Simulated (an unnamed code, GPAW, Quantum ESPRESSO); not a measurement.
# The (100) face of bcc Li (6-atom slab): surface electronic structure, part 6 of 7

Aim: the bands that angle-resolved photoemission would see on the (100) face of bcc Li (6-atom slab), and the vacuum level.

unnamed code, Quantum ESPRESSO 7.5 and GPAW 26.7.0; DFT, PBEsol, plane-wave PAW, default files, scalar-relativistic (the session's first sound run).

So far, work function, upper face (eV): step 3 (relaxing the atoms, PBEsol) 3.06; step 4 (layer-resolved bands, DOS and potential, PBEsol) 3.01; step 6 (Quantum ESPRESSO: planar potential) 3.01.

## (9) GPAW, plane waves

This step: DFT, PBEsol, PAW datasets of GPAW, plane waves, scalar-relativistic (GPAW 26.7.0).

GPAW, with its own PAW datasets and plane waves, is a further check on the main run's cell.

File run.py:

```python
import json
import numpy as np
from ase import Atoms
from ase.parallel import paropen
from gpaw import GPAW, PW, FermiDirac, Mixer, MixerDif, setup_paths

setup_paths.insert(0, '.')
atoms = Atoms(['Li', 'Li', 'Li', 'Li', 'Li', 'Li'],
              cell=[[3.5093, 0.0, 0.0], [0.0, 3.5093, 0.0], [0.0, 0.0, 22.77325]],
              scaled_positions=[[1.0, 1.0, 0.691903], [0.5, 0.5, 0.613363], [1.0, 1.0, 0.538524], [0.5, 0.5, 0.461476], [1.0, 1.0, 0.386637], [0.5, 0.5, 0.308097]],
              pbc=(True, True, True))
params = dict(mode=PW(500),
              xc='PBEsol',
              kpts={'size': (10, 10, 1), 'gamma': True},
              occupations=FermiDirac(0.05),
              nbands=-10,
              maxiter=200,
              txt='gs.txt',
              mixer=Mixer(0.05, 8, 80))
atoms.calc = calc = GPAW(**params)
atoms.get_potential_energy()
ef = calc.get_fermi_level()
nk, ns = len(calc.get_ibz_k_points()), calc.get_number_of_spins()
out = dict(free=atoms.get_potential_energy(force_consistent=True), ef=ef, nel=calc.get_number_of_electrons(), cell=atoms.cell[:], frac=atoms.get_scaled_positions(wrap=False),
           eig=[[calc.get_eigenvalues(k, s) for k in range(nk)] for s in range(ns)], forces=atoms.get_forces(apply_constraint=False))
out['v'] = calc.get_electrostatic_potential().mean(axis=(0, 1))
out['site_potential'] = calc.get_atomic_electrostatic_potentials()
dos = calc.dos(shift_fermi_level=False)
e = ef + np.arange(-30, 12, 0.05)
out['e'], out['dos'] = e - ef, dos.raw_dos(e, width=0.15)
kpts = [[0.5, 0.5, 0.0], [0.475, 0.475, 0.0], [0.45, 0.45, 0.0], [0.425, 0.425, 0.0], ..., [0.5, 0.464286, 0.0]]  # list cut here
bands = calc.fixed_density(kpts=kpts, symmetry='off', txt='bands.txt', convergence={'bands': -2})
out['band_e'] = [[bands.get_eigenvalues(k, s) for k in range(len(kpts))] for s in range(ns)]
bands.write('bands.gpw', mode='all')
with paropen('out.json', 'w') as f:
    json.dump(out, f, default=lambda a: a.tolist())
```

On the command line:

```sh
gpaw-setup -f PBEsol Li > setup.log
OMP_NUM_THREADS=1 mpirun -n 8 gpaw python run.py > run.log
```

Output:

```text
__  _  _
 | _ |_)|_||  |
 |__||  | ||/\| - 26.7.0

units:  Angstrom and eV
cores:  8
OpenMP: True

Versions:

Paths:

Git-hashes:

OMP_NUM_THREADS: 1

Environment variables:
  GPAW_CPUPY:          False
  GPAW_DEBUG:          False
  GPAW_MPI_BACKEND:    cgpaw
  GPAW_MPI_OPTIONS:    None
  GPAW_NO_C_EXTENSION: False
  GPAW_NO_GPU_MPI:     False
  GPAW_TRACE:          False
  GPAW_USE_GPUS:       False

Input parameters:
  mode=PW(ecut=500.0),
  kpts=MonkhorstPack(size=(10, 10, 1), gamma=True),
  maxiter=200,
  mixer=Pulay(name='pulay', nmaxold=8, beta=0.05, weight=80, sigma=0.015, g_ss=None),
  nbands=-10,
  occupations=Occupations(name='fermi-dirac', width=0.05, fixmagmom=False),
  xc=XC(name='PBEsol')

Diagonalizing LCAO Hamiltonian
Converting LCAO to pw mode
   .--------.
  /|        |
 * |        |
 | |        |
 | |        |
 | |        |
 | |        |
 | |        |
 | |        |
 | |        |
 | |        |
 Li|        |
 | |  Li    |
 | |        |
 | |        |
 Li|        |
 | |  Li    |
 | |        |
 | |        |
 Li|        |
 | |  Li    |
 | |        |
 | |        |
 | |        |
 | |        |
 | |        |
 | |        |
 | |        |
 | .--------.
 |/        /
 *--------*

Atoms  # Å, Bohr magnetons
|   | symbol |        x |        y |         z |    initial magnetic moments |
|---|--------|----------|----------|-----------|-----------------------------|
| 0 |     Li | 3.509300 | 3.509300 | 15.756880 | ( 0.0000,  0.0000,  0.0000) |
| 1 |     Li | 1.754650 | 1.754650 | 13.968269 | ( 0.0000,  0.0000,  0.0000) |
| 2 |     Li | 3.509300 | 3.509300 | 12.263942 | ( 0.0000,  0.0000,  0.0000) |
| 3 |     Li | 1.754650 | 1.754650 | 10.509308 | ( 0.0000,  0.0000,  0.0000) |
| 4 |     Li | 3.509300 | 3.509300 |  8.804981 | ( 0.0000,  0.0000,  0.0000) |
| 5 |     Li | 1.754650 | 1.754650 |  7.016370 | ( 0.0000,  0.0000,  0.0000) |

Unit cell  # Å
| periodic |        x |        y |         z |   lengths |    angles |
|----------|----------|----------|-----------|-----------|-----------|
|      yes | 3.509300 | 0.000000 |  0.000000 |  3.509300 | 90.000000 |
|      yes | 0.000000 | 3.509300 |  0.000000 |  3.509300 | 90.000000 |
|      yes | 0.000000 | 0.000000 | 22.773250 | 22.773250 | 90.000000 |

Number of symmetries: 8
Symmetry operations  # r_c * U_cc + t_c -> r_c
|   | kind |            matrix            |
|---|------|------------------------------|
| 0 |  E   |  1, 0, 0,  0, 1, 0,  0, 0, 1 |
| 1 |  σ   |  1, 0, 0,  0,-1, 0,  0, 0, 1 |
| 2 |  σ   |  0, 1, 0,  1, 0, 0,  0, 0, 1 |
| 3 |  C4  |  0, 1, 0, -1, 0, 0,  0, 0, 1 |
| 4 |  C4  |  0,-1, 0,  1, 0, 0,  0, 0, 1 |
| 5 |  σ   |  0,-1, 0, -1, 0, 0,  0, 0, 1 |
| 6 |  σ   | -1, 0, 0,  0, 1, 0,  0, 0, 1 |
| 7 |  C2  | -1, 0, 0,  0,-1, 0,  0, 0, 1 |

BZ-sampling:
  Number of BZ points: 100
  Number of IBZ points: 21

  Monkhorst-Pack size: [10, 10, 1]
  Monkhorst-Pack shift: [0.05, 0.05, 0.0]

K-points  # in reciprocal-cell coordinates
|     |                                coordinates |     weight |
|-----|--------------------------------------------|------------|
|   0 | (  0.00000000,   0.00000000,   0.00000000) | 0.01000000 |
|   1 | (  0.10000000,   0.00000000,   0.00000000) | 0.04000000 |
|   2 | (  0.10000000,   0.10000000,   0.00000000) | 0.04000000 |
|   3 | (  0.20000000,   0.00000000,   0.00000000) | 0.04000000 |
|   4 | (  0.20000000,   0.10000000,   0.00000000) | 0.08000000 |
|   5 | (  0.20000000,   0.20000000,   0.00000000) | 0.04000000 |
|   6 | (  0.30000000,   0.00000000,   0.00000000) | 0.04000000 |
|   7 | (  0.30000000,   0.10000000,   0.00000000) | 0.08000000 |
|   8 | (  0.30000000,   0.20000000,   0.00000000) | 0.08000000 |
|   9 | (  0.30000000,   0.30000000,   0.00000000) | 0.04000000 |
| ... |                                            |            |
|  20 | (  0.50000000,   0.50000000,   0.00000000) | 0.01000000 |

Plane wave coefficients: 7156
Cutoff: 500.0 eV

Spin-components: 1 (collinear spins)
Bands:           13
Projectors:      30
Spin-degeneracy: 2
Datatype:        complex128

  Storage: CPU
  Wave functions: 31_113_264 bytes (3_889_158 per core)
  Projectors: 47_866_560 bytes (5_983_320 per core)

Parallelization:
  kpt:    8
  domain: 1
  band:   1

Density:
  Valence electrons: 6.0
  Components: 1
  Grid points: [ 20  20 120]
  Charge: 0.0  # |e|

Potential:
  Grid points: [ 20  20 120]

species:
  Li:
    name:    Lithium
    Z:       3.0
    valence: 1
    core:    2
    charge:  0.0  # [|e|]
    compensation charges:
      type: gauss
      rc: 0.33  # [Å]
      lmax: 2
    cutoffs:
      filter: 1.91  # [Å]
      core: 2.55  # [Å]
    projectors
    | kind |    occ | energy [eV] | rcut [Å] |
    |------|--------|-------------|----------|
    |   2s |  1.000 |      -2.822 |    1.058 |
    |   2p |  0.000 |      -1.056 |    1.058 |
    |    s |        |      24.389 |    1.058 |
    |    p |        |      26.155 |    1.058 |
    |    d |        |       0.000 |    1.058 |

    Using partial waves for Li as LCAO basis

Reference energy: -1206.215239  # eV

eigensolver:
  PPCG
  Converge bands: occupied
  niter=2

density mixing:
  Pulay-Mixer
  Linear mixing parameters: 0.05
  Old densities: 8
  Fourier metric: weight=80, sigma=0.015

occupation numbers:
  Fermi-Dirac:
    width: 0.0500  # eV

poisson solver:
  ecut: 4000.0  # eV

xc functional:
  name: PBEsol with 2 nearest neighbor stencil

convergence criteria:
- Maximum [total energy] change in last 3 cyles: 0.0005 eV / valence electron
- Maximum integral of absolute [dens]ity change: 0.0001 electrons / valence electron
- Maximum integral of absolute [eigenst]ate change: 4e-08 eV^2 / valence electron
maximum number of iterations: 200

SCF iterations
|iter     |      energy | eigst |  dens |
|---------|-------------|-------|-------|
|iter:   1|  -11.604167 | -0.17 |       |
|iter:   2|  -11.228914 | -1.39 | -0.57 |
|iter:   3|  -11.109247 | -2.49 | -0.79 |
|iter:   4|  -11.042667 | -2.85 | -0.92 |
|iter:   5|  -11.036983 | -3.14 | -1.18 |
|iter:   6|  -11.034602 | -3.60 | -1.31 |
|iter:   7|  -11.039808 | -2.79 | -1.47 |
|iter:   8|  -11.039692 | -4.61 | -1.82 |
|iter:   9|  -11.038465c| -5.05 | -1.85 |
|iter:  10|  -11.038264c| -6.09 | -2.32 |
|iter:  11|  -11.038263c| -7.32 | -3.01 |
|iter:  12|  -11.038277c| -7.06 | -3.12 |
|iter:  13|  -11.038279c| -7.24 | -3.57 |
|iter:  14|  -11.038278c| -7.65c| -4.07c|

Converged in 14 steps
Energy contributions relative to reference atoms: (reference = -1206.215239)

Energy contributions:
  Kinetic:           8.573040
  Coulomb:          -7.905879
  Zero:              0.000604
  External:          0.000000
  Xc:              -11.694461
  Entropy:          -0.023163
  Spinorbit:         0.000000
  ----------------------------
  Free energy:     -11.049860
  Extrapolated:    -11.038278

dipole moment: (-6.057197, -6.057197, 0.000108)  # |e|*Ang

Fermi level: -1.401
Eigenvalues  # (at kpt = [0.000, 0.000, 0.000])
| band index |      eig [eV] | occ [0-2] |
|------------|---------------|-----------|
|          0 |        -4.753 |     2.000 |
|          1 |        -4.190 |     2.000 |
|          2 |        -3.280 |     2.000 |
|          3 |        -2.147 |     2.000 |
|          4 |        -1.049 |     0.002 |
|          5 |         0.136 |     0.000 |
|          6 |         1.204 |     0.000 |
|          7 |         2.191 |     0.000 |
|          8 |         2.221 |     0.000 |
|          9 |         4.002 |     0.000 |
|         10 |         4.056 |     0.000 |
|         11 |         4.056 |     0.000 |
|         12 |         4.761 |     0.000 |

No gap
No difference between direct/indirect transitions

Forces  # eV/Ang
|       x |       y |        z |
|---------|---------|----------|
| 0.00000 | 0.00000 | -0.01690 |  # Li   0
| 0.00000 | 0.00000 | -0.00200 |  # Li   1
| 0.00000 | 0.00000 | -0.01687 |  # Li   2
| 0.00000 | 0.00000 |  0.01692 |  # Li   3
| 0.00000 | 0.00000 |  0.00194 |  # Li   4
| 0.00000 | 0.00000 |  0.01686 |  # Li   5

```

This step gave:

| Quantity | Value |
| --- | --- |
| free energy | -11.05 eV |
| Fermi energy | -1.401 eV |
| work function, upper face | 3.014 eV |
| work function, lower face | 3.014 eV |
| DOS at the Fermi level | 2.833 states/eV/cell |

A(k,E), total over k along the path and E. Zero: Fermi level.

Ten even steps from '0' (0.01 eV⁻¹) to '9' (3.22 eV⁻¹), each cell a mean:
```
778955753344444475322235775237
865356564211111136777775211278
243767612344344442111110002842
868574342111211115200000148368
676734213421112444731113775975
775331331123443113698898589887
124423124311111343268789998411
002442421244444212438999951000
000244233111111134245753100000
000024422443334422442100000000
000002444212221244410000000000
000000144444444444100000000000
000000002444444420000000000000
000000000012221000000000000000
000000000000000000000000000000
000000000000000000000000000000
000000000000000000000000000000
000000000000000000000000000000
000000000000000000000000000000
000000000000000000000000000000
000000000000000000000000000000
000000000000000000000000000000
```
Columns: k along the path (Å⁻¹) from 0 to 3.06; rows upwards: E (eV) from -7.7 to 2.86.

Peaks of A(k,E) at the labelled points: for each region the eleven nearest the zero at most, each over 6 % of that point's highest, and the highest may be left out; weight and spread sum the levels within three half widths or 0.3 eV, so near peaks share levels. Peaks of the spectral function, the first 40 of 42 rows:

```tsv
point	weight on	E (eV)	A (1/eV)	weight near the peak	rms spread of levels (eV)
M	total	0.42	4.479	2	0
M	total	1.14	4.539	2	0
M	total	2.32	4.692	2	0
M	top	0.42	1.149	0.494	0
M	top	1.14	1.972	0.889	0
M	top	2.32	1.594	0.681	0
M	middle	0.42	2.186	1.011	0
M	middle	1.14	0.603	0.221	0
M	middle	2.32	1.523	0.638	0
Γ	total	-3.34	2.292	1	0
Γ	total	-2.8	2.333	1	0
Γ	total	-1.88	2.256	1	0
Γ	total	-0.74	2.231	1	0
Γ	total	0.36	2.224	1	0
Γ	total	1.54	2.236	1	0
Γ	total	2.6	2.273	1	0
Γ	top	-3.34	0.555	0.227	0
Γ	top	-2.78	0.966	0.429	0
Γ	top	-1.88	0.781	0.345	0
Γ	top	-0.74	0.836	0.376	0
Γ	top	0.36	0.921	0.418	0
Γ	top	1.54	0.833	0.377	0
Γ	top	2.6	0.49	0.21	0
Γ	middle	-3.36	1.184	0.546	0
Γ	middle	-2.8	0.401	0.142	0
Γ	middle	-1.88	0.689	0.31	0
Γ	middle	-0.74	0.548	0.247	0
Γ	middle	0.36	0.348	0.153	0
Γ	middle	1.54	0.463	0.211	0
Γ	middle	2.6	0.2	0.083	0
X	total	-1.02	4.652	2	0
X	total	-0.5	4.788	2	0
X	total	0.18	4.53	2	0
X	total	2.28	4.318	2	0
X	top	-1.02	1.233	0.503	0
X	top	-0.5	1.923	0.83	0
X	top	0.18	1.659	0.73	0
X	top	2.28	1.972	0.917	0
X	middle	-1.02	2.185	0.994	0
X	middle	-0.52	0.943	0.341	0
```

From the Fermi level. The planar mean, electrostatic potential by z:

```tsv
z (Å)	planar mean, electrostatic potential (eV)
0.0	3.01
0.5	3.01
1.0	3.01
1.5	3.01
2.0	3.01
2.5	3.01
3.0	3.01
3.5	3.00
4.0	2.98
4.5	2.91
5.0	2.76
5.5	2.39
6.0	1.57
6.5	-0.0330
7.0	-1.66
7.5	-0.151
8.0	0.715
8.5	-0.559
9.0	-0.998
9.5	0.433
10.0	0.00954
10.5	-1.32
11.0	0.0604
11.5	0.659
12.0	-0.761
12.5	-0.907
13.0	0.481
13.5	-0.0944
14.0	-1.26
14.5	0.236
15.0	0.601
15.5	-1.07
16.0	-1.18
16.5	0.821
17.0	2.02
17.5	2.59
18.0	2.85
18.5	2.95
19.0	2.99
19.5	3.00
20.0	3.01
20.5	3.01
21.0	3.01
21.5	3.01
22.0	3.01
22.5	3.01
```

The DOS has structure finer than the step of the table below, so its rows give means over 0.25 eV, whole bins alone (the curve runs from -4.65 to 3.45 eV). Peaks (eV: height): -1.750: 2.23, -1.050: 2.92, -0.450: 3.37, 0.450: 4.68, 2.350: 5.06.

Table of DOS by E, zero at the Fermi level; means over each step:

```tsv
E (eV)	DOS (states/eV/cell)
-4.00	0
-3.75	0.00155
-3.50	0.102
-3.25	0.511
-3.00	0.765
-2.75	0.990
-2.50	1.48
-2.25	1.25
-2.00	1.44
-1.75	2.12
-1.50	1.91
-1.25	1.82
-1.00	2.62
-0.75	1.99
-0.50	3.01
-0.25	2.79
0.00	2.87
0.25	3.81
0.50	4.23
0.75	3.21
1.00	2.71
1.25	2.97
1.50	2.13
1.75	1.30
2.00	1.63
2.25	3.56
2.50	4.69
2.75	3.98
3.00	2.82
3.25	1.76
```

Levels are drawn here with a half width of 0.15 eV, so heights of A(k,E) don't compare between steps with other widths.

[end of part 6 of 7]

[Logs are printed without paths, hosts, clocks, repeated set-up lines and the standing remarks that a program may print on its own settings, such as how far it seeks lower states.]

[Hosts, paths, dates, database ids (printed as entryN), source tags and the programs' standing remarks are cut or masked in the printed files.]

[Maps of the electrostatic potential energy from the unnamed code leave out the sawtooth potential of an applied field or a dipole correction, so their vacuum need not be flat; work functions include it.]
